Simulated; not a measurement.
**EuAl2Si2: which magnetic order is lowest**

Wanted: the moments of EuAl2Si2 and the energy of each order that was tried.

Main program and level: unnamed code; PBE with U = 7.8 eV on Eu f; plane-wave spin-polarised DFT, collinear, default PAW files, self-consistent single point.

## 1. Set-up

It takes space group P-3m1 (No. 164, trigonal). The conventional cell has a = 4.181 Å, b = 4.181 Å, c = 7.259 Å, α = 90.00°, β = 90.00°, γ = 120.00°. Nearest to Eu lie 6 Si at 3.07 Å. Nearest to Al lie 4 Si at 2.54 to 2.67 Å. Nearest to Si lie 4 Al at 2.54 to 2.67 Å and 3 Eu at 3.07 Å. Farther neighbours are not listed.

## 2. Run 1 (ferro +)

The first start has every moment pointing the same way.

Contents of input.yaml:

```yaml
crystal:
  lattice:
    - [4.181, 0.0, 0.0]
    - [-2.0905, 3.6208522132, 0.0]
    - [0.0, 0.0, 7.259]
  atoms:
    - { symbol: Eu, position: [0.0, 0.0, 0.0], spin: 7.0 }
    - { symbol: Al, position: [0.3333333333, 0.6666666667, 0.6298] }
    - { symbol: Al, position: [0.6666666667, 0.3333333333, 0.3702] }
    - { symbol: Si, position: [0.3333333333, 0.6666666667, 0.2617] }
    - { symbol: Si, position: [0.6666666667, 0.3333333333, 0.7383] }
magnetization:
  spin_polarized: true
kpoints:
  mp_grid: { grid: [12, 12, 6] }
hamiltonian:
  xc: pbe
  hubbard: { sites: [{ species: Eu, l: f, u_eff: 7.8 }] }
scf:
  occupations: { method: fermi_dirac, width: 0.05 }
  lower_state_search: "off"
checkpoint:
  write: ground.run
  compress: false
  write_wavefunctions: false
  write_every: 100000
```

The run is started by

```bash
dft run input.yaml --threads 4 --pin off --max-ram 8192MiB --backend cpu --events-out ev --progress --plain --runs-dir out
```

Numbers of over 12 decimals in the logs are rounded to 6 here.

What it wrote:

```text
Eu: projections on atomic orbitals take those of the free atom [Kr 4d10] 4f7 5s2 5p6 5d0 6s2, of charge +0.00 (hamiltonian.pseudopotentials.projection_atoms); the dataset's partial waves leave at most 1.0e-3 of an orbital's norm unspanned inside its sphere
Al: projections on atomic orbitals take those of the free atom [Ne] 3s2 3p1, of charge +0.00 (hamiltonian.pseudopotentials.projection_atoms); the dataset's partial waves leave at most 3.3e-8 of an orbital's norm unspanned inside its sphere
Si: projections on atomic orbitals take those of the free atom [Ne] 3s2 3p2, of charge +0.00 (hamiltonian.pseudopotentials.projection_atoms); the dataset's partial waves leave at most 6.1e-8 of an orbital's norm unspanned inside its sphere
Engine: dft, aarch64-unknown-linux-gnu
Pseudopotentials: kind: paw
Pseudopotential: Eu, paw, valence charge 17, recommended cutoff 420 eV (normal), Eu.paw
Pseudopotential: Al, paw, valence charge 3, recommended cutoff 420 eV (normal), Al.paw
Pseudopotential: Si, paw, valence charge 4, recommended cutoff 420 eV (normal), Si.paw
Functional definition: PBE
  parameter kappa = 0.804
  parameter beta = 0.066725
  exchange = pbe_x(kappa = kappa, mu = beta*pi^2/3)
  correlation = pbe_c(beta = beta)
Crystal: 5 atoms, lattice volume = 109.892 Å³
Basis set: ecut = 420 eV, 2071 PW (Γ)
Bands: 24, of which v1, the nominal top of the filled ones, is band 16 counted from 1 (15 counted from 0)
Symmetry: 12 space group operations
Space group: P-3m1 (ITA 164), of the structure as read, at distance tolerance 4.8e-5 Å
Magnetic group: BNS 164.85 (UNI 1315), of the structure as read, at distance tolerance 4.8e-5 Å
k-points: 100 of 864
Non-local potential: Eu, projectors of the file, l = 0: 3, l = 1: 2, l = 2: 2, l = 3: 3
Non-local potential: Al, projectors of the file, l = 0: 2, l = 1: 2, l = 2: 1
Non-local potential: Si, projectors of the file, l = 0: 2, l = 1: 2, l = 2: 2
PAW form: soft (Blöchl's): semilocal exchange-correlation on the pseudo side does not see the compensation charge
PAW one-centre angular grid: Eu, 590 points (default); XC on 64 Gauss nodes
PAW one-centre angular grid: Al, 110 points (default); XC on 64 Gauss nodes
PAW one-centre angular grid: Si, 110 points (default); XC on 64 Gauss nodes
Initial density: superposition of atomic densities (chi_scale 0.1, normalization cell)
Starting moments: Σ|m| = 7 μB on 1 of 5 sites
Initial wavefunctions: pseudopotential atomic-orbital guess
Functional: x = pbe(κ = 0.804, μ = 0.219515), c = pbe(β = 0.066725)
SCF iter   1: F=—  HF=-11112.869320 eV  |F-HF|=—  |Δ(HF+E_count)|=         —  Δρ=1.93e-1 (↑1.93e-1 ↓1.49e-1)  dr2=4.13e0  dr2_m=2.91e1  M=7.078 μB ∫|m|=7.555 μB  β_m=1.00  ethr=3.10e-3  ⟨swp⟩=6.8  Hψ=27134  notcnv=0
preconditioner: auto → Kerker (q_TF=auto, 2.209 Å⁻¹)  [metal: Δε(μ)=0.025 eV  Ē_g=9.375 eV  σ=0.050 eV  W_gap=0.12  n_scr=22 (ndim 8)  ℏωp=18.1 eV  f_vac=0.000  D(μ)=0.54/eV (n_scr^D=2)]
spin=Collinear: Kerker preconditioning applied to the charge; magnetization (m = ρ↑ − ρ↓) channel mixes plain (no charge-response kernel on spin).
SCF iter   2: F=—  HF=-11104.974238 eV  |F-HF|=—  |Δ(HF+E_count)|=    7.90e0  Δρ=3.42e-2 (↑3.42e-2 ↓1.94e-2)  dr2=1.55e0  dr2_m=5.39e-1  M=7.025 μB ∫|m|=7.367 μB  β_m=1.00  ethr=3.10e-3  ⟨swp⟩=3.1  Hψ=13278  notcnv=0  defer=338
SCF iter   3: F=—  HF=-11108.031497 eV  |F-HF|=—  |Δ(HF+E_count)|=    3.06e0  Δρ=8.06e-3 (↑8.06e-3 ↓6.87e-3)  dr2=3.85e-1  dr2_m=5.04e-3  M=7.021 μB ∫|m|=7.279 μB  β_m=1.00  ethr=3.10e-3  ⟨swp⟩=3.0  Hψ=9702  notcnv=0  defer=343
SCF iter   4: F=—  HF=-11110.916831 eV  |F-HF|=—  |Δ(HF+E_count)|=    2.89e0  Δρ=5.51e-3 (↑5.51e-3 ↓3.08e-3)  dr2=2.79e-2  dr2_m=1.25e-2  M=7.026 μB ∫|m|=7.245 μB  β_m=0.30  ethr=1.24e-3  ⟨swp⟩=3.3  Hψ=10066  notcnv=0  defer=343
SCF iter   5: F=—  HF=-11113.041049 eV  |F-HF|=—  |Δ(HF+E_count)|=    2.12e0  Δρ=4.89e-3 (↑1.45e-3 ↓4.89e-3)  dr2=2.68e-2  dr2_m=7.67e-3  M=7.026 μB ∫|m|=7.242 μB  β_m=1.00  ethr=9.01e-5  ⟨swp⟩=2.7  Hψ=11581  notcnv=0  defer=313
SCF iter   6: F=—  HF=-11113.793432 eV  |F-HF|=—  |Δ(HF+E_count)|=   7.52e-1  Δρ=4.15e-3 (↑4.15e-3 ↓1.41e-3)  dr2=9.76e-3  dr2_m=7.23e-3  M=7.023 μB ∫|m|=7.221 μB  β_m=0.30  ethr=8.64e-5  ⟨swp⟩=3.3  Hψ=10113  notcnv=0  defer=313
SCF iter   7: F=—  HF=-11114.146687 eV  |F-HF|=—  |Δ(HF+E_count)|=   3.53e-1  Δρ=1.82e-3 (↑1.34e-3 ↓1.82e-3)  dr2=1.09e-3  dr2_m=2.31e-3  M=7.024 μB ∫|m|=7.226 μB  β_m=1.00  ethr=3.15e-5  ⟨swp⟩=2.1  Hψ=9773  notcnv=0  defer=314
SCF iter   8: F=—  HF=-11114.314035 eV  |F-HF|=—  |Δ(HF+E_count)|=   1.67e-1  Δρ=1.01e-3 (↑1.01e-3 ↓5.42e-4)  dr2=2.52e-4  dr2_m=5.91e-4  M=7.025 μB ∫|m|=7.226 μB  β_m=0.30  ethr=3.53e-6  ⟨swp⟩=2.0  Hψ=8515  notcnv=0  defer=314
SCF iter   9: F=—  HF=-11114.382973 eV  |F-HF|=—  |Δ(HF+E_count)|=   6.89e-2  Δρ=6.88e-4 (↑5.16e-4 ↓6.88e-4)  dr2=1.48e-4  dr2_m=3.32e-4  M=7.026 μB ∫|m|=7.227 μB  β_m=1.00  ethr=8.13e-7  ⟨swp⟩=2.5  Hψ=8452  notcnv=0  defer=314
SCF iter  10: F=—  HF=-11114.417995 eV  |F-HF|=—  |Δ(HF+E_count)|=   3.50e-2  Δρ=4.91e-4 (↑4.91e-4 ↓2.09e-4)  dr2=6.89e-5  dr2_m=1.22e-4  M=7.026 μB ∫|m|=7.226 μB  β_m=0.30  ethr=4.78e-7  ⟨swp⟩=2.0  Hψ=8022  notcnv=0  defer=314
Mixer restart at iter 10: flushing history
spin-set hold released at iteration 10 (settled: charge residual and site-moment steps within their bounds): the magnetisation degrees of freedom join the quasi-Newton model from the next iteration; the mixer history was flushed
SCF iter  11: F=—  HF=-11114.433790 eV  |F-HF|=—  |Δ(HF+E_count)|=   1.58e-2  Δρ=2.87e-4 (↑2.29e-4 ↓2.87e-4)  dr2=9.50e-6  dr2_m=6.67e-5  M=7.026 μB ∫|m|=7.226 μB  β_m=0.65  ethr=2.22e-7  ⟨swp⟩=2.0  Hψ=7932  notcnv=0  defer=314
SCF iter  12: F=—  HF=-11114.450193 eV  |F-HF|=—  |Δ(HF+E_count)|=   1.64e-2  Δρ=8.68e-4 (↑8.68e-4 ↓1.24e-4)  dr2=4.95e-4  dr2_m=2.45e-4  M=7.026 μB ∫|m|=7.223 μB  β_m=0.52  ethr=3.06e-8  ⟨swp⟩=3.1  Hψ=11566  notcnv=0  defer=314
SCF iter  13: F=—  HF=-11114.449910 eV  |F-HF|=—  |Δ(HF+E_count)|=   2.83e-4  Δρ=1.87e-4 (↑1.87e-4 ↓1.32e-4)  dr2=2.49e-6  dr2_m=2.57e-5  M=7.026 μB ∫|m|=7.225 μB  β_m=0.76  ethr=3.06e-8  ⟨swp⟩=2.7  Hψ=8961  notcnv=0  defer=314
SCF iter  14: F=—  HF=-11114.449927 eV  |F-HF|=—  |Δ(HF+E_count)|=   1.62e-5  Δρ=5.16e-5 (↑5.16e-5 ↓2.52e-5)  dr2=6.84e-7  dr2_m=1.47e-6  M=7.026 μB ∫|m|=7.225 μB  β_m=0.88  ethr=8.03e-9  ⟨swp⟩=2.0  Hψ=7577  notcnv=0  defer=311
SCF iter  15: F=-11114.449927 eV  HF=-11114.449927 eV  |F-HF|=8.62e-10  |Δ(HF+E_count)|=   3.14e-7  Δρ=1.46e-6 (↑1.46e-6 ↓1.34e-6)  dr2=1.64e-8  dr2_m=6.09e-10  M=7.026 μB ∫|m|=7.225 μB  ethr=3.23e-10  ⟨swp⟩=10.0  Hψ=27356  notcnv=0
SCF 1 converged in 15 iterations: F = -11114.449927 eV  dr2 = 1.64e-8
  greatest PAW one-centre occupation: 1.000 electrons in one spin orbital (limit 2), on the Eu atom at site 0 (counted from 0), in its partial waves of l = 0
SCF converged after 15 iterations
Magnetization: 7.0259 μB (19.0130 up, 11.9870 down)
Absolute magnetization: 7.2252 μB (∫|ρ↑−ρ↓|, with the PAW one-centre terms)
Spin contamination: 0.0234 ħ² per cell (⟨S²⟩ above its minimum at these occupations)
Per-site moments (μB) at R_I (Å): [(6.887047, 1.267101), (-0.00906464, 1.047396), (-0.00906464, 1.047396), (-0.024076, 1.047396), (-0.024076, 1.047396)]
Free energy (F): -11114.449927 eV
Harris-Foulkes:  -11114.449927 eV  (|F-HF|=8.62e-10)
Internal energy: -11114.445746 eV  (E = F + TS)
E sigma→0 (E₀):  -11114.447836 eV
Entropy (-TS):   -0.004181 eV (-0.836 meV/atom)
Fermi energy:    7.922895 eV
--- Per-component energies (eV) ---
  E_band       = -23.244628
  E_kinetic    = 476.176882
  E_local      = -2714.103925  (includes V_loc(G=0)·N_el)
  E_nonlocal   = 550.811802
  E_hartree    = 1141.050343
  E_xc         = -366.322007
  E_vxc        = -353.366576  (∫ρ·V_xc dr)
  E_hubbard    = 0.178570  (on-site DFT+U / exact-exchange correction)
  E_vhub       = -26.839138  (the Hubbard potential's part of the band-sum identity)
  E_paw        = -8350.758992  (= ΣΔE_a)
  E_vpaw       = -238.022166  (= ΣTr[D̂ρ^β])
  E_aug_tail   = 0.000010  (compensation charges beyond the density's cutoff)
  E_ewald      = -1851.478428
  E_smearing   = -0.004181  (= −TS)
  E_closure    = 0.000000  (closes the sum)
  Σ components = -11114.449927   (vs F -11114.449927, Δ=0.00e0)
Occupation matrices written to <dir>
```

Elapsed: 13 s, on 4 threads of Arm Neoverse V2, shared host; peak memory 0.8 GiB.

The column dr2 measures how far the density is from self-consistency, as an energy; F and HF (Harris–Foulkes) agree once it is small.

Site moment by atom:

| atom | site moment (μB) |
| --- | --- |
| Eu1 | 6.89 |
| Al2 | -0.01 |
| Al3 | -0.01 |
| Si4 | -0.02 |
| Si5 | -0.02 |

The run ends ferromagnetic, with moments up to 6.89 μB.

## 3. Order 2, typed as antiferro q=(0,1/2,0) +−

Wavevectors q are in fractions of the reciprocal vectors of the first cell as typed.

Opposed moments come next; the k mesh has the same density, so that energies compare.

This order needs a doubled cell of 10 atoms.

input.yaml, the sections that differ from step 2:

```yaml
crystal:
  lattice:
    - [4.181, 0.0, 0.0]
    - [-4.181, 7.2417044264, 0.0]
    - [0.0, 0.0, 7.259]
  atoms:
    - { symbol: Eu, position: [0.0, 0.0, 0.0], spin: 7.0 }
    - { symbol: Eu, position: [0.0, 0.5, 0.0], spin: -7.0 }
    - { symbol: Al, position: [0.3333333333, 0.3333333334, 0.6298] }
    - { symbol: Al, position: [0.3333333333, 0.8333333333, 0.6298] }
    - { symbol: Al, position: [0.6666666667, 0.1666666666, 0.3702] }
    - { symbol: Al, position: [0.6666666667, 0.6666666666, 0.3702] }
    - { symbol: Si, position: [0.3333333333, 0.3333333334, 0.2617] }
    - { symbol: Si, position: [0.3333333333, 0.8333333333, 0.2617] }
    - { symbol: Si, position: [0.6666666667, 0.1666666666, 0.7383] }
    - { symbol: Si, position: [0.6666666667, 0.6666666666, 0.7383] }
kpoints:
  mp_grid: { grid: [12, 6, 6] }
# magnetization, hamiltonian, scf, checkpoint: as in step 2
```

What it wrote:

```text
[...]
Crystal: 10 atoms, lattice volume = 219.785 Å³
Basis set: ecut = 420 eV, 4225 PW (Γ)
Bands: 48, of which v1, the nominal top of the filled ones, is band 31 counted from 1 (30 counted from 0)
Symmetry: 4 space group operations
[...]
k-points: 134 of 432
[...]
Starting moments: Σ|m| = 14 μB on 2 of 10 sites
Starting magnetic order: antiferromagnet; a translation exchanges its spin sublattices: spin-degenerate at every k-point
[...]
WARN: the translation (0, 0.5, 0) carries every atom to within crystal.symmetry.tolerance of an atom of its element with the starting moment reversed, but both spin channels are solved: site 2 translated lies 7.07e-11 (fractional; 3.62e-10 Å) from site 3 (counted from 0 in this solve's list of atoms, which can differ from the deck's where the deck declares a space group, asks for a supercell or sets defects), and one [...]
SCF iter   1: F=—  HF=-22225.856970 eV  |F-HF|=—  |Δ(HF+E_count)|=         —  Δρ=1.72e-1 (↑1.72e-1 ↓1.72e-1)  dr2=8.34e0  dr2_m=5.83e1  M=0.000 μB ∫|m|=14.906 μB  β_m=1.00  ethr=3.10e-3  ⟨swp⟩=7.5  Hψ=66806  notcnv=0  defer=866
[...]
SCF iter  15: F=-22228.896339 eV  HF=-22228.896339 eV  |F-HF|=4.00e-11  |Δ(HF+E_count)|=   6.17e-7  Δρ=1.25e-6 (↑1.25e-6 ↓1.25e-6)  dr2=2.55e-8  dr2_m=9.22e-10  M=0.000 μB ∫|m|=14.379 μB  ethr=1.61e-10  ⟨swp⟩=21.1  Hψ=114520  notcnv=0
SCF 1 converged in 15 iterations: F = -22228.896339 eV  dr2 = 2.55e-8
[...]
SCF converged after 15 iterations
Magnetization: 0.0000 μB (31.0000 up, 31.0000 down)
Absolute magnetization: 14.3808 μB (∫|ρ↑−ρ↓|, with the PAW one-centre terms)
[...]
Per-site moments (μB) at R_I (Å): [(6.890051, 1.267101), (-6.890051, 1.267101), (-0.00147683, 1.047396), (0.00147683, 1.047396), (0.00147683, 1.047396), (-0.00147683, 1.047396), (0.00237618, 1.047396), (-0.00237618, 1.047396), (-0.00237618, 1.047396), (0.00237618, 1.047396)]
Free energy (F): -22228.896339 eV
[...]
Internal energy: -22228.888460 eV  (E = F + TS)
E sigma→0 (E₀):  -22228.892400 eV
Entropy (-TS):   -0.007879 eV (-0.788 meV/atom)
Fermi energy:    7.941795 eV
[...]
Occupation matrices written to <dir>
```

Run time: 70 s. Hardware: 4 threads; peak memory 2.6 GiB.

Site moment by atom:

| atom | site moment (μB) |
| --- | --- |
| Eu1 | 6.89 |
| Eu2 | -6.89 |
| Al3 | 0.00 |
| Al4 | 0.00 |
| Al5 | 0.00 |
| Al6 | 0.00 |
| Si7 | 0.00 |
| Si8 | 0.00 |
| Si9 | 0.00 |
| Si10 | 0.00 |

The run ends antiferromagnetic, with moments up to 6.89 μB, 0.351 meV an atom above the first run in free energy.

## 4. Energies of the orders

Lowest of the starts tried; no proof of the ground state. Ranking, by row:

| typed order | final state | order kept | energy over the lowest (meV an atom) | energy (meV a magnetic atom) | largest moment (μB) | net moment (μB a cell) | atoms |
| --- | --- | --- | --- | --- | --- | --- | --- |
| ferro + | ferromagnetic | yes | 0 | 0 | 6.887 | 7.026 | 5 |
| antiferro q=(0,1/2,0) +- | antiferromagnetic | yes | 0.351 | 1.757 | 6.89 | 0 | 10 |

## 5. Results

```yaml
lowest_state_found: ferromagnetic (typed ferro +)
largest_site_moment_in_that_state: 6.89 μB
net_moment_a_cell_in_that_state: 7.03 μB
next_state: antiferromagnetic, 1.76 meV a magnetic atom higher
```

What this shows: Of the runs that finished, the ferromagnetic state from the start «ferro +» lies lowest, with moments up to 6.89 μB, 1.8 meV a magnetic atom below the next, an antiferromagnetic state. The two lowest states lie so close that the mesh, the functional or spin–orbit coupling could swap them. The moments on Eu change by no more than 1 % between the orders, so they keep their size. A coupling run on the lowest state with moments reads a negative rotation (-3.5 meV a cell at q = (0.00, 0.00, -0.50) of its cell, a point of a coarse mesh), so another order, collinear or not, may lie lower; for orders in the ranking the self-consistent energies outweigh this reading.

What this leaves open: Only free energies at a smearing of 0.05 eV are compared; with states at the Fermi level the differences shift at zero width. Only 2 distinct collinear end states were compared; further patterns, canted and longer-period orders are not in the ranking. The cell is a database entry; whether it is the phase that this substance takes at low temperature was not checked, so the results belong to this structure alone. The program's own search for lower states was off in the run that this rests on. The 4f shell is half filled, so it carries no orbital moment to first order.

[Logs and program files are shortened in this print: banners, set-up blocks, solver, clock and traceback lines can be left out without a mark of their own.]

[Logs are printed without paths, hosts, clocks, repeated set-up lines and the standing remarks that a program may print on its own settings, such as how far it seeks lower states.]

[Hosts, paths, dates, database ids (printed as entryN), source tags and the programs' standing remarks are cut or masked in the printed files.]

[Where a cell is said to come from a database of computed structures, the database is the Materials Project.]
